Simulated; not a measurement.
# The interstitial Mg_i (void) in SrO (Fm-3m) at charge 0, part 2 of 2

One charge state (0) of a interstitial in SrO (Fm-3m), run in a cell of 54 host atoms with 1 Mg put in.

Plane-wave PAW DFT, r2SCAN; relaxation and single points of a defect supercell.

So far: Set-up; Relaxation, r2SCAN.

## Step 3: Single point on the relaxed structure

Level of this step: plane-wave PAW DFT, r2SCAN; single point of a neutral defect supercell on the structure relaxed with r2SCAN; PAW set soft_1.

The relaxed structure is kept and the sampling changed to a 2×2×2 shifted mesh. This run also reports how far each state near the gap is spread.

The sampling is now a 2×2×2 shifted mesh.

File q0.point/input.yaml:

```yaml
crystal:
  checkpoint: "../q0.relax.run"
  host: checkpoint
basis:
  ecutwfc: 500
  xc_grid: 2
hamiltonian:
  xc: r2scan
  pseudopotentials: { kind: paw, paw: { folder: soft_1 } }
kpoints:
  mp_grid: { grid: [2, 2, 2], shift: [0.5, 0.5, 0.5] }
scf:
  occupations: { method: fermi_dirac, width: 0.01 }
  max_iter: 100
output:
  forces: true
  eigenvalues: true
  charged_corrections:
    epsilon: 3.86
    static_epsilon: 21.43
    defect_position: [0.25, 0.25, 0.916667]
  eigenstates: { localisation: true }
  populations: true
  band_densities: [{ bands: [v1, v1] }, { bands: [c1, c1] }]
  write_density: true
  write_potential: true
  volumetric_format: npy
checkpoint:
  read: "../q0.relax.run"
  write: "../q0.point.run"
  compress: false
  write_wavefunctions: false
  write_every: 100000
```

Run with:

```sh
$ dft run input.yaml --threads 4 --pin off --max-ram 15073MiB --backend cpu --events-out ev --progress --plain --runs-dir out
```

Numbers of over 12 decimals in the logs are rounded to 6 here.

Output:

```text
[...]
crystal.checkpoint: the structure is that of <dir>, a `relax` run, at its step 15: its result, under r2scan at a charge of 0 e; 55 atoms read, 0 with a starting moment; crystal.structure_sha256 for this input is
[...]
Crystal: 55 atoms, lattice volume = 927.516 Å³
Basis set: ecut = 500 eV, 23505 PW (Γ), exchange–correlation on 160×160×160 points (8 copies of the dense FFT grid, shifted against one another)
Bands: 276, of which v1, the nominal top of the filled ones, is band 221 counted from 1 (220 counted from 0)
Symmetry: 1 space group operations
[...]
k-points: 4 of 8 (time reversal used)
[...]
SCF iter   8: F=-113351.925731 eV  HF=-113351.925731 eV  |F-HF|=1.28e-9  |Δ(HF+E_count)|=   4.15e-8  Δρ=9.97e-7  dr2=5.46e-9  dr2_τ=1.45e-9  ethr=2.26e-11  ⟨swp⟩=22.5  Hψ=11378  notcnv=0
SCF 1 converged in 8 iterations: F = -113351.925731 eV  dr2 = 5.46e-9
[...]
SCF converged after 8 iterations
Free energy (F): -113351.925731 eV
[...]
Internal energy: -113351.923508 eV  (E = F + TS)
E sigma→0 (E₀):  -113351.924620 eV
Entropy (-TS):   -0.002223 eV (-0.040 meV/atom)
Fermi energy:    11.894733 eV
[...]
--- Forces (eV/Å), atoms counted from 1 ---
  atom   1  Sr    -0.03396648    -0.05632297     0.18641908
  atom   2  O      0.01829845     0.03975892    -0.08973059
  [... 2 atoms left out ...]
  atom   5  Sr     0.00902306     0.01082439    -0.02401262
  [... 2 atoms left out ...]
  atom   8  O      0.01699852     0.02407177    -0.04811775
  [... 2 atoms left out ...]
  atom  11  Sr     0.04559252     0.03357177    -0.05157603
  [... 8 atoms left out ...]
  atom  20  O      0.04435424     0.01272458    -0.06077915
  [... 2 atoms left out ...]
  atom  23  Sr     0.04022342     0.09070399    -0.09506897
  [... 2 atoms left out ...]
  atom  26  O     -0.02438507    -0.01546893    -0.00774507
  [... 3 atoms left out ...]
  atom  30  O     -0.03013881    -0.00968000     0.08834587
  atom  31  Sr    -0.03612885     0.03668726     0.02881488
  [... 23 atoms left out ...]
  atom  55  Mg    -0.00875966    -0.01781815     0.01574696
  max |Σ_I F_I| component: 7.20e-3 eV/Å
--- Band table (eV) ---
[...]
[... further k-points left out ...]
--- Löwdin populations: 55 sites ---
  site symbol       q [e]
     0     Sr      8.3024
     1      O      7.3762
  [... 2 atoms left out ...]
     4     Sr      8.3034
  [... 2 atoms left out ...]
     7      O      7.3782
  [... 2 atoms left out ...]
    10     Sr      8.3031
  [... 8 atoms left out ...]
    19      O      7.3782
  [... 2 atoms left out ...]
    22     Sr      8.3031
  [... 2 atoms left out ...]
    25      O      7.3777
  [... 3 atoms left out ...]
    29      O      7.3800
    30     Sr      8.3264
  [... 23 atoms left out ...]
    54     Mg      8.4896
  spilling = 0.021966 (of n_electrons = 442.000000)
--- Band densities, each state counted as filled ---
  window                                       electrons  max residual (eV)  cut levels
  bands: [v1, v1]                               2.000000             1.7e-9           0
  bands: [c1, c1]                               2.000000             4.6e-4           0
```

Elapsed: 2.4 min, on 4 threads of Arm Neoverse V1, shared host; peak memory 5.8 GiB; 9.4 min of CPU time.

The column dr2 measures how far the density is from self-consistency, as an energy; F and HF (Harris–Foulkes) agree once it is small.

Under r2SCAN at a 2×2×2 shifted mesh the largest force component on this structure is 0.19 eV/Å, so it isn't at rest in these settings.

States next to the filling edge at the first k-point, on the run's own zero (eigenstates.tsv). The participation number counts the atoms that a state is spread over, of 55; bands count from 0.

| spin | band | energy (eV) | occupation | participation | largest share on | share |
| --- | --- | --- | --- | --- | --- | --- |
| both | 215 | 7.450 | 2.00 | 20.4 | O28 | 0.10 |
| both | 216 | 7.461 | 2.00 | 18.0 | O40 | 0.12 |
| both | 217 | 7.513 | 2.00 | 10.3 | O6 | 0.23 |
| both | 218 | 7.581 | 2.00 | 11.0 | O6 | 0.20 |
| both | 219 | 7.587 | 2.00 | 9.6 | O6 | 0.21 |
| both | 220 | 11.867 | 1.88 | 45.2 | Sr1 | 0.05 |
| both | 221 | 11.923 | 0.12 | 47.7 | Sr53 | 0.03 |
| both | 222 | 11.983 | 0.00 | 47.2 | Sr3 | 0.04 |
| both | 223 | 12.358 | 0.00 | 46.8 | Sr1 | 0.05 |
| both | 224 | 12.389 | 0.00 | 50.2 | Sr3 | 0.03 |
| both | 225 | 12.401 | 0.00 | 46.8 | Sr11 | 0.04 |

Under r2SCAN at the first k-point of a 2×2×2 shifted mesh, the highest filled state is spread over 45 of 55 atoms, and the lowest empty one, 0.06 eV above it, is spread over 48 of 55 atoms.

Valence electrons by atom (Löwdin), nearest atoms first, with the excess over far atoms of the same element, which can also hold differences between inequivalent host sites (the log counts sites from 0):

| atom | distance from the centre (Å) | electrons | excess |
| --- | --- | --- | --- |
| Mg55 | 0.03 | 8.490 | - |
| O30 | 1.96 | 7.380 | 0.009 |
| O8 | 1.97 | 7.378 | 0.008 |
| O20 | 1.97 | 7.378 | 0.008 |
| O26 | 1.99 | 7.378 | 0.007 |
| Sr5 | 2.59 | 8.303 | -0.024 |
| Sr11 | 2.61 | 8.303 | -0.024 |
| Sr23 | 2.61 | 8.303 | -0.024 |

Smooth density of the highest filled band in the ac plane at fractional y = 0.250, through the centre, with atoms of Mg within 0.45 Å of it.

Values in units of 1e-3 Å⁻³, 13 rows by 16 columns, each cell a mean:
```
0.6 0.2 0.3 0.4 0.4 0.2 0.2 1.0 2.8 3.3 1.9 0.6 0.8 2.3 3.2 2.0
2.0 0.8 1.2 0.8 0.4 0.7 1.2 1.0 1.9 3.2 3.3 2.6 1.8 2.8 3.4 3.2
1.9 3.0 3.3 1.2 0.4 0.4 1.2 3.3 3.9 1.7 1.6 1.7 3.9 4.6 1.4 1.7
0.5 0.7 2.7 1.4 0.5 0.3 0.2 0.7 2.9 1.6 0.5 0.6 0.7 2.7 1.2 0.4
0.7 0.9 3.7 5.2 3.2 1.1 0.3 1.6 4.1 5.0 2.5 0.8 1.0 2.1 2.5 1.5
2.4 1.0 4.0 6.7 5.9 4.1 1.7 1.8 4.6 6.4 6.6 3.9 1.0 2.6 2.8 2.7
2.2 4.1 4.4 4.8 3.8 3.1 3.3 4.4 3.4 3.2 4.2 5.5 4.0 3.9 1.9 1.6
0.8 0.7 3.4 2.2 0.6 0.6 0.4 2.0 2.5 0.5 0.7 0.6 1.0 4.2 1.2 0.6
0.8 0.9 2.8 4.5 2.4 0.7 0.5 1.0 1.9 1.4 0.7 0.4 1.3 4.2 4.2 1.6
2.6 1.7 3.0 5.0 4.9 2.8 0.6 1.0 2.0 2.3 1.8 0.8 0.8 3.5 5.3 4.5
3.2 4.5 3.9 2.8 3.6 3.9 3.3 2.9 2.6 1.9 2.0 2.6 3.4 3.4 3.6 3.5
0.6 0.7 3.1 1.2 0.7 1.1 0.9 2.6 2.3 0.5 0.8 0.7 2.2 3.7 1.0 0.8
0.2 0.3 1.5 1.9 0.4 0.3 0.3 1.4 3.0 1.4 0.5 0.5 0.7 2.3 1.9 0.5
```
Columns run along a (10.9 Å), rows up along c (10.9 Å). Atoms in or near the plane, at fractional coordinates: Mg at (0.25, 0.92).

Smooth density of the lowest empty band in the ac plane at fractional y = 0.250, through the centre, with atoms of Mg within 0.45 Å of it.

Ten steps, logarithmic in the rise over the least value, from '0' (0.08 × 1e-3 Å⁻³) to '9' (9.46 × 1e-3 Å⁻³), each cell a mean:
```
3321234142121246777654212456665
4200114342343135777765303566766
6423433450455425777776544677776
6556654322467766777776667887777
6567875323456777887665568986666
4346764213444456875454326875345
4314676423454136776344323676433
4434677754333257888755433567655
5434788876520357899886433567776
6534788887652368999998634677777
7754899988765468999999965788777
6777899987766678889999987998776
5568998776554688777778877997665
4435897434331378743455535896344
5422688643232257765333115898654
5433578875333346776543125789876
5324578876531245676654225789987
7657778887652145666665314688998
8789988887765356666665545678888
7778987777666567766655577877887
5437885445554467655554468986666
3226898522221157632344236885333
3335788753200257764334302576521
3444577754211256776543211466653
```
Columns run along a (10.9 Å), rows up along c (10.9 Å). Atoms in or near the plane, at fractional coordinates: Mg at (0.25, 0.92).

Electrostatic potential energy in the ac plane at fractional y = 0.250, through the centre, with atoms of Mg within 0.45 Å of it. With pseudopotentials it is smooth inside the atoms' cores, unlike the true potential.

Ten even steps from '_' (-20 eV) to '@' (12 eV), each cell a mean:
```
@@@@%%%%%%==____..**%%%%@@@@@@@@@@@@@@@@@@@@@@@@@@@@@@@@@@@@@@
@@@@@@@@%%==________**%%@@@@@@@@@@@@@@@@@@@@@@%%@@@@@@@@@@@@@@
%%%%%%%%%%##--______--##%%%%%%%%%%@@@@@@@@%%##****##%%@@@@@@@@
%%##**++**####++--::++######**++**##%%@@@@%%**==..::++%%@@@@@@
@@##++----++##%%%%%%%%%%%%##++----++%%@@@@@@##++..__::**%%@@@@
@@%%##++--++##%%@@%%##%%@@%%**==--==##%%@@@@@@##++----**%%@@@@
@@@@%%##****##%%@@@@++++@@@@%%##****##%%@@@@@@@@%%##**##%%@@@@
@@%%@@@@%%%%%%%%@@@@@@%%@@@@@@@@%%%%%%@@@@%%%%@@@@@@%%%%@@@@@@
@@@@@@@@@@@@@@@@@@@@@@@@@@@@@@@@@@@@@@@@@@@@@@@@@@@@@@@@@@@@@@
@@@@@@@@@@@@@@@@@@@@@@@@%%%%@@@@@@@@@@@@@@@@@@%%@@@@@@@@@@@@@@
%%####**##%%%%@@@@@@%%%%##****##%%@@@@@@@@%%##****##%%@@@@@@@@
%%##++::::==##%%@@@@@@%%**--..--**%%@@@@@@%%**==::::++%%@@@@@@
@@%%**::__..++##@@@@@@%%##--____--##@@@@@@@@##++..__::**%%@@@@
@@@@%%**--::==##@@@@@@@@%%**==::--**%%@@@@@@@@##++::::++%%@@@@
@@@@@@%%##****##@@@@@@@@@@@@%%****##%%@@@@@@@@@@%%##**##%%@@@@
@@@@@@@@@@%%%%%%@@@@@@%%@@@@@@@@%%%%@@@@@@%%%%@@@@@@%%%%%%@@@@
@@@@@@@@@@@@@@@@@@@@@@@@@@@@@@@@@@@@@@@@@@@@@@@@@@@@@@@@@@@@@@
%%%%####%%%%@@@@@@@@@@@@@@%%@@@@@@@@@@@@@@@@@@%%@@@@@@@@@@@@@@
%%##++++**##%%@@@@@@%%%%##****##%%@@@@@@@@%%##****##%%@@@@@@@@
%%##++----++##%%@@@@@@%%**--::==**%%@@@@@@%%**==::--**%%@@@@@@
@@%%##**++++##%%@@@@@@%%##==____==##@@@@@@@@##++..__::**%%@@@@
@@@@@@%%######%%@@@@@@@@%%##==::==**%%@@@@@@@@##++----++##@@@@
@@%%@@@@%%####%%@@@@%%@@@@@@##****##%%@@@@%%@@@@%%##**##%%@@@@
@@****%%%%**++**%%%%****@@@@@@%%%%%%@@@@@@%%%%@@@@@@%%%%%%@@@@
```
Columns run along a (10.9 Å; values clipped at the 3rd and 97th percentile), rows up along c (10.9 Å). Atoms in or near the plane, at fractional coordinates: Mg at (0.25, 0.92).

From the caveats of place-levels on the r2SCAN run of this state at a 2×2×2 shifted mesh, each cut to its opening words:

- charge 0: a band-filling correction moves a carrier to the host's band edge, which changes its energy by -0.072 eV
- charge 0: its alignment with the host at atomic sites is doubtful: the mean over the far sites moves by -0.1089 eV from their farther parts to their nearer, more than [...]
- charge 0: its displacements don't fall off away from the defect: farther atoms stand 0.035 Å off the host's places

## Step 4: Outcome

```json
{
 "charge": "0",
 "total moment": "none, the run has no spin polarisation",
 "energy gained in the first finished relaxation of this state as set up": "5.89 eV, from the start as set up",
 "largest displacement from the places given at the start": "0.40 Å",
 "neighbours of Mg55": "O 1.97, O 1.97, O 1.97, O 1.98, Sr 2.61, Sr 2.61, Sr 2.61, Sr 2.62 Å",
 "highest filled state at the first k-point": "spread over 45 of 55 atoms",
 "lowest empty state at the first k-point": "0.06 eV above it, spread over 48 of 55 atoms"
}
```

What this shows: At charge 0 the cell relaxes by 5.89 eV from its start (a figure that depends in part on that start) in its first finished relaxation; after the last one (r2SCAN) atoms stand up to 0.40 Å from the places given at the start; at the first k-point the highest filled state is spread over 45 of 55 atoms and the lowest empty one lies 0.06 eV above it. place-levels (r2SCAN) holds charge 0 at 0 μB (lowest) and 2 μB (0.29 eV over the lowest), and puts (+1/0) at 3.85 eV (with band filling) above the valence top, with a gap of 3.80 eV. The energy fell by 5.895 eV from the randomly displaced start; against the sites as typed, Sr1 ends farthest off, by 0.40 Å, once the mean shift is taken out. Under r2SCAN at a 2×2×2 shifted mesh, the place-levels run that reads this state adds a band-filling term of -0.07 eV, which it does where it finds carriers beyond a band edge of the host. Limits: r2SCAN makes the gap too small and tends to spread out bound carriers; force components of up to 0.19 eV/Å remain in a run at the final settings.

[Logs are printed without paths, hosts, clocks, repeated set-up lines and the standing remarks that a program may print on its own settings, such as how far it seeks lower states.]

[Hosts, paths, dates, database ids (printed as entryN), source tags and the programs' standing remarks are cut or masked in the printed files.]

[A defect's name tells the site on which it was built; relaxed atoms can leave that site.]

[For some hosts the program warned that the k-mesh of the response run may be too coarse for force constants and the static dielectric constant; such warnings are not shown here.]
